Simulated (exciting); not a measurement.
# Mg K-edge absorption of MgSe, all-electron BSE, part 2 of 2

How far do the exchange and direct terms reshape the Mg K edge of MgSe?

exciting sodium; X-ray absorption, core-level Bethe-Salpeter equation, exchange and statically screened direct term, Tamm-Dancoff, all-electron LAPW+lo LDA.

So far. Step 3 (A richer basis for the empty states): Against the first ground state the total energy moves by -5 meV an atom and the gap by 0.00 eV.

## (4) Screening, kernels and BSE for Mg atom 2

The absorber has 4 Se at 2.57 Å (tetrahedral, site symmetry -43m).

Contents of input.xml:

```
<input>
  <title>MgSe</title>
  <structure speciespath="." autormt="false" epslat="1.0e-5">
    <crystal>
      <basevect>0.0000000000 5.6104602248 5.6104602248</basevect>
      <basevect>5.6104602248 0.0000000000 5.6104602248</basevect>
      <basevect>5.6104602248 5.6104602248 0.0000000000</basevect>
    </crystal>
    <species speciesfile="Se.xml" rmt="2.300">
      <atom coord="0.7500000000 0.7500000000 0.7500000000"/>
    </species>
    <species speciesfile="Mg.xml" rmt="2.300">
      <atom coord="0.0000000000 0.0000000000 0.0000000000"/>
    </species>
  </structure>
  <groundstate do="skip" xctype="LDA_PW" ngridk="4 4 4" rgkmax="7" gmaxvr="14" nempty="8" swidth="0.001" maxscl="100" epsengy="1e-5"/>
  <xs xstype="BSE" ngridk="5 5 5" ngridq="5 5 5" vkloff="0.097 0.273 0.493" rgkmax="7" nempty="24" gqmax="3" lmaxapwwf="5" lmaxemat="2" broad="0.01654" tevout="true">
    <energywindow intv="45.498 47.115" points="440"/>
    <screening screentype="full" nempty="43"/>
    <BSE xas="true" xasspecies="2" xasatom="1" xasedge="K" bsetype="singlet" nstlxas="1 20"/>
    <qpointset>
      <qpoint>0 0 0</qpoint>
    </qpointset>
    <plan>
      <doonly task="xsgeneigvec"/>
      <doonly task="writepmatxs"/>
      <doonly task="scrgeneigvec"/>
      <doonly task="scrwritepmat"/>
      <doonly task="screen"/>
      <doonly task="scrcoulint"/>
      <doonly task="exccoulint"/>
    </plan>
  </xs>
</input>
```

Contents of input.xml for the last start (plan only):

```
  <plan>
    <doonly task="bse"/>
  </plan>
```

The run is started by

```
$ OMP_NUM_THREADS=1 mpirun -n 4 exciting
$ OMP_NUM_THREADS=4 exciting
```

Numbers of over 12 decimals in the logs are rounded to 6 here.

The program printed:

```text
| EXCITING SODIUM started for task xsgeneigvec ( 301)                          =
One-shot GS runs for BSE calculations
One-shot GS runs for k+qmt/2 grids
Info(xsgeneigvec): Generating eigenvectors for Q-point      1
Info(xsgeneigvec): Generation of eigenvectors finished
| EXCITING SODIUM started for task writepmatxs ( 320)                          =
Info(writepmatxs): Momentum matrix elements finished
| EXCITING SODIUM started for task scrgeneigvec ( 401)                         =
One-shot GS runs for BSE calculations
One-shot GS runs for k+qmt/2 grids
Info(xsgeneigvec): Generating eigenvectors for Q-point      1
Using screening GS parameters.
Info(xsgeneigvec): Generation of eigenvectors finished
| EXCITING SODIUM started for task scrwritepmat ( 420)                         =
Info(writepmatxs): Momentum matrix elements finished
Info(scrwritepmat): Momentum matrix elements for screening finished
| EXCITING SODIUM started for task screen ( 430)                               =
Info(screenlauncher): Calculating screening for unshifted q-grid.
Info(screenlauncher): Number of q points:      14
Info(screenlauncher): lowest (partially)  unoccupied state:     14
Info(screenlauncher): highest (partially) occupied state  :     13
Info(screenlauncher): number of occupied states considered:   13
Info(screenlauncher): number of unoccupied states considered:   44
Info(screenlauncher): Starting loop over q-points
Info(screenlauncher): Screening for unshifted q-grid finished
Info(screenlauncher): Screening finished
| EXCITING SODIUM started for task scrcoulint ( 440)                           =
Info(scrcoulintlauncher): Setting up screened Coulomb interaction matrix W.
Info(scrcoulintlauncher): Using momentum transfer vectors from list :   1 to  1
Info(scrcoulintlauncher): Calculating screened Coulomb interaction matrix W
Info(scrcoulintlauncher): Momentum transfer list index: iqmt=  1
Info(scrcoulintlauncher): Momentum transfer: vqmtl=   0.000   0.000   0.000
Info(scrcoulintlauncher): Calculating RR block of W
Info(scrcoulint): Inspecting occupations...
Info(setranges_modxs): Number of non-reduced k-points:      125
Info(setranges_modxs): Number of states considered:       38
Info(setranges_modxs): Number of (partially) occupied states:        2
Info(setranges_modxs): Highest (partially) occupied states:       13
Info(setranges_modxs): Number of (partially) unoccupied states:       25
Info(setranges_modxs): Lowest (partially) unoccupied states:       14
Info(scrcoulint): Selecting transitions...
Info(select_transitions): Inspecting transitions in the  band interval:
  lowest occupied state:   1
  highest occupied state:   2
  lowest unoccupied state:  14
  highest unoccupied state:  33
  Opening gap with a scissor of:      0.000/H      0.000/eV
Info(select_transitions): Number of participating transitions:    5000
Info(scrcoulint): Size of file SCCLI will be about     0.187755 GB
Info(scrcoulint): Using q-grid
Info(scrcoulint): Number of reduced q-points:     14
Info(scrcoulint): Number of non-reduced q-points:    125
Info(scrcoulint): Calculating W(G1,G2,qr) fourier coefficients
Info(scrcoulint): Calculating W matrix elements
Info(scrcoulintlauncher): Screened coulomb interaction finished for iqmt=   1
| EXCITING SODIUM started for task exccoulint ( 441)                           =
Info(exccoulintlauncher): Setting up exchange interaction matrix V.
Info(exccoulintlauncher): Using momentum transfer vectors from list :   1 to  1
Info(exccoulintlauncher):Calculating exchange interaction matrix V
Info(exccoulintlauncher): Momentum transfer list index: iqmt=  1
Info(exccoulintlauncher): Momentum transfer: vqmtl=   0.000   0.000   0.000
Info(exccoulintlauncher): Calculating RR block of V
Info(exccoulint): Inspecting occupations...
Info(setranges_modxs): Number of non-reduced k-points:      125
Info(setranges_modxs): Number of states considered:       38
Info(setranges_modxs): Number of (partially) occupied states:        2
Info(setranges_modxs): Highest (partially) occupied states:       13
Info(setranges_modxs): Number of (partially) unoccupied states:       25
Info(setranges_modxs): Lowest (partially) unoccupied states:       14
Info(exccoulint): Selecting transitions...
Info(select_transitions): Inspecting transitions in the  band interval:
  lowest occupied state:   1
  highest occupied state:   2
  lowest unoccupied state:  14
  highest unoccupied state:  33
  Opening gap with a scissor of:      0.000/H      0.000/eV
Info(select_transitions): Number of participating transitions:    5000
Info(exccoulint): Size of file EXCLI will be about     0.187755 GB
Info(exccoulint): Generating plane wave matrix elements for momentum transfer iqmt=   1
  Timing (in seconds)	   :     413.219
Info(exccoulint): Generating V matrix elements
Info(exccoulint): Zeroing Coulomb potential at G+qmt index:  1
Info(exccoulintlauncher): Exchange interaction finished for iqmt=   1
| EXCITING SODIUM started for task bse ( 445)                                  =
Info(bselauncher): Init time:    0.402127
Info(bselauncher): Setting up and diagonalizing BSE Hamiltonian.
Info(bselauncher): Using momentum transfer vectors from list :   1 to  1
Info(bselauncher): Distributing qmt-points over   1 processes.
Info(bselauncher): BSE type: singlet
Info(bselauncher): Momentum transfer list index: iqmt=  1
Info(bselauncher): Momentum transfer: vqmtl=   0.000   0.000   0.000
Info(bse): Inspecting occupations...
Info(setranges_modxs): Number of non-reduced k-points:      125
Info(setranges_modxs): Number of states considered:       38
Info(setranges_modxs): Number of (partially) occupied states:        2
Info(setranges_modxs): Highest (partially) occupied states:       13
Info(setranges_modxs): Number of (partially) unoccupied states:       25
Info(setranges_modxs): Lowest (partially) unoccupied states:       14
Info(select_transitions): Inspecting transitions in the  band interval:
  lowest occupied state:   1
  highest occupied state:   2
  lowest unoccupied state:  14
  highest unoccupied state:  33
  Opening gap with a scissor of:      0.000/H      0.000/eV
Info(select_transitions): Number of participating transitions:    5000
Info(bse): Selecting transitions...
Info(bse):bsegap (eV):  1250.525771
Info(bse): Assembling BSE matrix
  RR/RA blocks of global BSE-Hamiltonian:
  Size of the Hamiltonian:    5000
  Number of k-points:     125
  Distributing matrix to   1 processes
  Local matrix shape   5000 x  5000
Info(bse): max local RAM needed for BSE matrices ~     0.372529 GB
Info(setup_bse_block): Setting up RR part of hamiltonian
Info(setup_bse_block): Singlet spin state
Info(bse): Diagonalizing RR Hamiltonian (TDA)
Info(bse): Invoking Lapack routine ZHEEVR
      5000 eigen solutions found in the interval:
         i1=       1 i2=    5000
Info(bse): Writing excition energies and oscillator strengths to text file.
Info(makespectrum_dist): Making spectrum using formula for coupling with time reversed AR basis.
Info(makespectrum_dist): Using formalism for vanishing momentum transfer.
Info(writederived): Writing quantities derived from the macroscopic dielectric function.
Info(bselauncher): Spectrum finished for iqmt=  1
Info(bselauncher): All done for BSE type singlet
```

Run time: 16 min. Hardware: 4 MPI ranks of Arm Neoverse V2, shared host.

Wall time by task: xsgeneigvec 3.3 s, writepmatxs 6.2 s, scrgeneigvec 3.1 s, scrwritepmat 1.6 s, screen 1.9 min, scrcoulint 5.6 min, exccoulint 6.9 min, bse 54 s.

The Mg K spectrum of Mg atom 2 (energy from the Kohn–Sham onset, core level to the lowest empty state found on the meshes used, 1250.08 eV; the ground-state mesh sets it, and the shifted mesh has its lowest transition 0.45 eV above it; Im ε scaled to the maximum of the singlet run; cut below the end of the band set):

```csv
E (eV),Im ε
-4.0,0.02
-3.5,0.03
-3.0,0.03
-2.5,0.04
-2.0,0.05
-1.5,0.08
-1.0,0.12
-0.5,0.21
0.0,0.47
0.5,0.98
1.0,0.89
1.5,0.73
2.0,0.71
2.5,0.87
3.0,0.95
3.5,0.76
4.0,0.63
4.5,0.47
5.0,0.39
5.5,0.38
6.0,0.40
6.5,0.44
7.0,0.44
7.5,0.35
8.0,0.31
8.5,0.34
9.0,0.39
9.5,0.44
10.0,0.49
10.5,0.45
11.0,0.36
11.5,0.32
12.0,0.30
12.5,0.27
13.0,0.26
13.5,0.27
14.0,0.28
14.5,0.29
15.0,0.30
15.5,0.32
16.0,0.31
16.5,0.28
17.0,0.25
17.5,0.24
18.0,0.25
18.5,0.23
19.0,0.22
```

Maxima (height): 0.6 eV (1.00), 2.9 eV (0.98), 6.8 eV (0.46), 10.1 eV (0.49) and 15.6 eV (0.32).

The Hamiltonian has 5000 rows. The lowest groups of eigenvalues and the brightest ones, on the scale above (the program counts from the shifted mesh's onset, 0.45 eV higher). Core spinors bring spin-forbidden partners, so dark means forbidden by spin or by symmetry, and the shifted mesh splits states that symmetry would keep together:

| energy (eV) | states within 10 meV | relative strength |
| --- | --- | --- |
| -0.492 | 2 | 8.5e-4 |
| 0.134 | 2 | 0.025 |
| 0.394 | 2 | 0.76 |
| 0.466 | 2 | 0.78 |
| 0.498 | 2 | 1.00 |
| 0.536 | 2 | 0.40 |
| 0.849 | 4 | 0.57 |
| 2.868 | 2 | 0.44 |
| 2.895 | 2 | 0.39 |

## (5) Independent particles

input.xml: that of step 4 with these lines changed.

```diff
@@ -19,3 +19,3 @@
     <screening screentype="full" nempty="43"/>
-    <BSE xas="true" xasspecies="2" xasatom="1" xasedge="K" bsetype="singlet" nstlxas="1 20"/>
+    <BSE xas="true" xasspecies="2" xasatom="1" xasedge="K" bsetype="IP" nstlxas="1 20"/>
     <qpointset>
@@ -24,9 +24,3 @@
     <plan>
-      <doonly task="xsgeneigvec"/>
-      <doonly task="writepmatxs"/>
-      <doonly task="scrgeneigvec"/>
-      <doonly task="scrwritepmat"/>
-      <doonly task="screen"/>
-      <doonly task="scrcoulint"/>
-      <doonly task="exccoulint"/>
+      <doonly task="bse"/>
     </plan>
```

The run is started by

```
$ OMP_NUM_THREADS=4 exciting
```

The program printed:

```text
| EXCITING SODIUM started for task bse ( 445)                                  =
Info(bselauncher): Init time:    0.402604
Info(bselauncher): Setting up and diagonalizing BSE Hamiltonian.
Info(bselauncher): Using momentum transfer vectors from list :   1 to  1
Info(bselauncher): Distributing qmt-points over   1 processes.
Info(bselauncher): BSE type: IP
Info(bselauncher): Momentum transfer list index: iqmt=  1
Info(bselauncher): Momentum transfer: vqmtl=   0.000   0.000   0.000
Info(bse): Inspecting occupations...
Info(setranges_modxs): Number of non-reduced k-points:      125
[...]
highest unoccupied state:  33
  Opening gap with a scissor of:      0.000/H      0.000/eV
Info(select_transitions): Number of participating transitions:    5000
Info(bse): Selecting transitions...
Info(bse):bsegap (eV):  1250.525771
Info(bse): IP requested, nothing much to do
Info(bse): Writing excition energies and oscillator strengths to text file.
Info(makespectrum_dist): Making spectrum using formula for coupling with time reversed AR basis.
Info(makespectrum_dist): Using formalism for vanishing momentum transfer.
Info(writederived): Writing quantities derived from the macroscopic dielectric function.
Info(bselauncher): Spectrum finished for iqmt=  1
Info(bselauncher): All done for BSE type IP
```

Elapsed: 1.5 s, on 4 threads.

Maxima (height): 5.1 eV (0.65), 7.8 eV (0.53), 11.5 eV (0.57), 16.9 eV (0.47) and 18.6 eV (0.43); 1 lower ones aren't listed. Against the singlet run the r.m.s. difference is 68 %. Moving the earlier curve by +4.3 eV leaves 39 %. The highest maximum lies at 5.1 eV (0.65), against 0.6 eV (1.00).

## (6) Exchange alone

input.xml: that of step 5 with these lines changed.

```diff
@@ -19,3 +19,3 @@
     <screening screentype="full" nempty="43"/>
-    <BSE xas="true" xasspecies="2" xasatom="1" xasedge="K" bsetype="IP" nstlxas="1 20"/>
+    <BSE xas="true" xasspecies="2" xasatom="1" xasedge="K" bsetype="RPA" nstlxas="1 20"/>
     <qpointset>
```

The run is started by

```
$ OMP_NUM_THREADS=4 exciting
```

The program printed:

```text
| EXCITING SODIUM started for task bse ( 445)                                  =
Info(bselauncher): Init time:    0.402634
Info(bselauncher): Setting up and diagonalizing BSE Hamiltonian.
Info(bselauncher): Using momentum transfer vectors from list :   1 to  1
Info(bselauncher): Distributing qmt-points over   1 processes.
Info(bselauncher): BSE type: RPA
Info(bselauncher): Momentum transfer list index: iqmt=  1
Info(bselauncher): Momentum transfer: vqmtl=   0.000   0.000   0.000
Info(bse): Inspecting occupations...
Info(setranges_modxs): Number of non-reduced k-points:      125
[...]
Info(setup_bse_block): Setting up RR part of hamiltonian
Info(setup_bse_block): Using RPA approximation
Info(bse): Diagonalizing RR Hamiltonian (TDA)
Info(bse): Invoking Lapack routine ZHEEVR
      5000 eigen solutions found in the interval:
         i1=       1 i2=    5000
Info(bse): Writing excition energies and oscillator strengths to text file.
Info(makespectrum_dist): Making spectrum using formula for coupling with time reversed AR basis.
Info(makespectrum_dist): Using formalism for vanishing momentum transfer.
Info(writederived): Writing quantities derived from the macroscopic dielectric function.
Info(bselauncher): Spectrum finished for iqmt=  1
Info(bselauncher): All done for BSE type RPA
```

Run time: 57 s. Hardware: 4 threads.

Maxima (height): 5.1 eV (0.65), 7.8 eV (0.52), 11.5 eV (0.57), 16.9 eV (0.47) and 18.6 eV (0.43); 1 lower ones aren't listed. The spectrum is that of the independent-particle run within 1 %.

## (7) Local-field cutoff

Changed against the first singlet run: cutoff of the kernels (bohr⁻¹) from 3 to 1.5.

input.xml: that of step 6 with these lines changed.

```diff
@@ -16,6 +16,6 @@
   <groundstate do="skip" xctype="LDA_PW" ngridk="4 4 4" rgkmax="7" gmaxvr="14" nempty="8" swidth="0.001" maxscl="100" epsengy="1e-5"/>
-  <xs xstype="BSE" ngridk="5 5 5" ngridq="5 5 5" vkloff="0.097 0.273 0.493" rgkmax="7" nempty="24" gqmax="3" lmaxapwwf="5" lmaxemat="2" broad="0.01654" tevout="true">
+  <xs xstype="BSE" ngridk="5 5 5" ngridq="5 5 5" vkloff="0.097 0.273 0.493" rgkmax="7" nempty="24" gqmax="1.5" lmaxapwwf="5" lmaxemat="2" broad="0.01654" tevout="true">
     <energywindow intv="45.498 47.115" points="440"/>
     <screening screentype="full" nempty="43"/>
-    <BSE xas="true" xasspecies="2" xasatom="1" xasedge="K" bsetype="RPA" nstlxas="1 20"/>
+    <BSE xas="true" xasspecies="2" xasatom="1" xasedge="K" bsetype="singlet" nstlxas="1 20"/>
     <qpointset>
@@ -24,3 +24,6 @@
     <plan>
-      <doonly task="bse"/>
+      <doonly task="xsgeneigvec"/>
+      <doonly task="screen"/>
+      <doonly task="scrcoulint"/>
+      <doonly task="exccoulint"/>
     </plan>
```

Contents of input.xml for the last start (plan only):

```
  <plan>
    <doonly task="bse"/>
  </plan>
```

The run is started by

```
$ OMP_NUM_THREADS=1 mpirun -n 4 exciting
$ OMP_NUM_THREADS=4 exciting
```

The program printed:

```text
| EXCITING SODIUM started for task xsgeneigvec ( 301)                          =
One-shot GS runs for BSE calculations
One-shot GS runs for k+qmt/2 grids
Info(xsgeneigvec): Generating eigenvectors for Q-point      1
Info(xsgeneigvec): Generation of eigenvectors finished
| EXCITING SODIUM started for task screen ( 430)                               =
Info(screenlauncher): Calculating screening for unshifted q-grid.
Info(screenlauncher): Number of q points:      14
Info(screenlauncher): lowest (partially)  unoccupied state:     14
[...]
Info(setup_bse_block): Setting up RR part of hamiltonian
Info(setup_bse_block): Singlet spin state
Info(bse): Diagonalizing RR Hamiltonian (TDA)
Info(bse): Invoking Lapack routine ZHEEVR
      5000 eigen solutions found in the interval:
         i1=       1 i2=    5000
Info(bse): Writing excition energies and oscillator strengths to text file.
Info(makespectrum_dist): Making spectrum using formula for coupling with time reversed AR basis.
Info(makespectrum_dist): Using formalism for vanishing momentum transfer.
Info(writederived): Writing quantities derived from the macroscopic dielectric function.
Info(bselauncher): Spectrum finished for iqmt=  1
Info(bselauncher): All done for BSE type singlet
```

Wall time 3.3 min (4 MPI ranks).

These settings are cheaper. The spectrum differs from the singlet run by 7 % r.m.s. The highest maximum lies at 0.6 eV (1.10), against 0.6 eV (1.00). The kernels miss the short-range part of the Coulomb interaction, its components above their cutoff.

```
E (eV)  first run  this run
  -4.0       0.02      0.02
  -3.0       0.03      0.03
  -2.0       0.05      0.06
  -1.0       0.12      0.12
   0.0       0.47      0.51
   1.0       0.89      0.98
   2.0       0.71      0.77
   3.0       0.95      0.91
   4.0       0.63      0.58
   5.0       0.39      0.37
   6.0       0.40      0.37
   7.0       0.44      0.42
   8.0       0.31      0.30
   9.0       0.39      0.38
  10.0       0.49      0.45
  11.0       0.36      0.34
  12.0       0.30      0.28
  13.0       0.26      0.25
  14.0       0.28      0.27
  15.0       0.30      0.29
  16.0       0.31      0.31
  17.0       0.25      0.26
  18.0       0.25      0.25
  19.0       0.22      0.22
```

## (8) The levels of theory side by side

```
  level  curve passes 0.15 (eV)  highest maximum (eV)  its height
     IP                     1.6                   5.1        0.65
    RPA                     1.6                   5.1        0.65
singlet                    -0.7                   0.6        1.00
```

```csv
E (eV),IP,RPA,singlet
-4.0,0.01,0.01,0.02
-3.0,0.01,0.01,0.03
-2.0,0.01,0.01,0.05
-1.0,0.02,0.02,0.12
0.0,0.03,0.03,0.47
1.0,0.08,0.08,0.89
2.0,0.21,0.21,0.71
3.0,0.22,0.22,0.95
4.0,0.38,0.37,0.63
5.0,0.65,0.65,0.39
6.0,0.48,0.48,0.40
7.0,0.41,0.41,0.44
8.0,0.51,0.51,0.31
9.0,0.37,0.37,0.39
10.0,0.35,0.35,0.49
11.0,0.47,0.47,0.36
12.0,0.54,0.54,0.30
13.0,0.46,0.47,0.26
14.0,0.39,0.39,0.28
15.0,0.38,0.38,0.30
16.0,0.41,0.41,0.31
17.0,0.47,0.47,0.25
18.0,0.41,0.41,0.25
19.0,0.42,0.42,0.22
```

## (9) Results

- absorber and edge: Mg K, atom 2
- surroundings: 4 Se at 2.57 Å (tetrahedral, site symmetry -43m)
- first bright state: 0.39 eV from the Kohn–Sham onset, on this mesh
- highest maximum: 0.6 eV
- cost of the BSE run: 16 min on 4 MPI ranks of Arm Neoverse V2, shared host; the last task ran on as many threads

What this shows: Is a core exciton bound? Undecided on this mesh: the first bright state (over 5 % of the brightest) lies at 0.39 eV from the Kohn–Sham onset and at -0.06 eV from the lowest bare transition of its own mesh; weaker or dark states reach down to -0.49 eV. Exchange alone changes the independent-particle spectrum by 0.3 % r.m.s. With 125 k points the binding energies are rough. Exchange and the short-range direct term aren't converged in the kernel cutoff. The zero comes from the unshifted 4×4×4 ground-state mesh; it is exact only where the band minimum lies on that mesh. The Kohn–Sham onset, 1250 eV, is no photon energy (tabulated edge of the element: 1303 eV): the scale needs a rigid shift. Bands and screening come from semilocal DFT, whose small gap overscreens. Vibrations and energy-dependent lifetimes are left out. The structure is a Materials Project entry, computed there, and may be a hypothetical form.

[Banner, clock and machine lines of the logs are left out without a mark of their own.]

[Logs are printed without paths, hosts, clocks, repeated set-up lines and the standing remarks that a program may print on its own settings, such as how far it seeks lower states.]

[Hosts, paths, dates, database ids (printed as entryN), source tags and the programs' standing remarks are cut or masked in the printed files.]
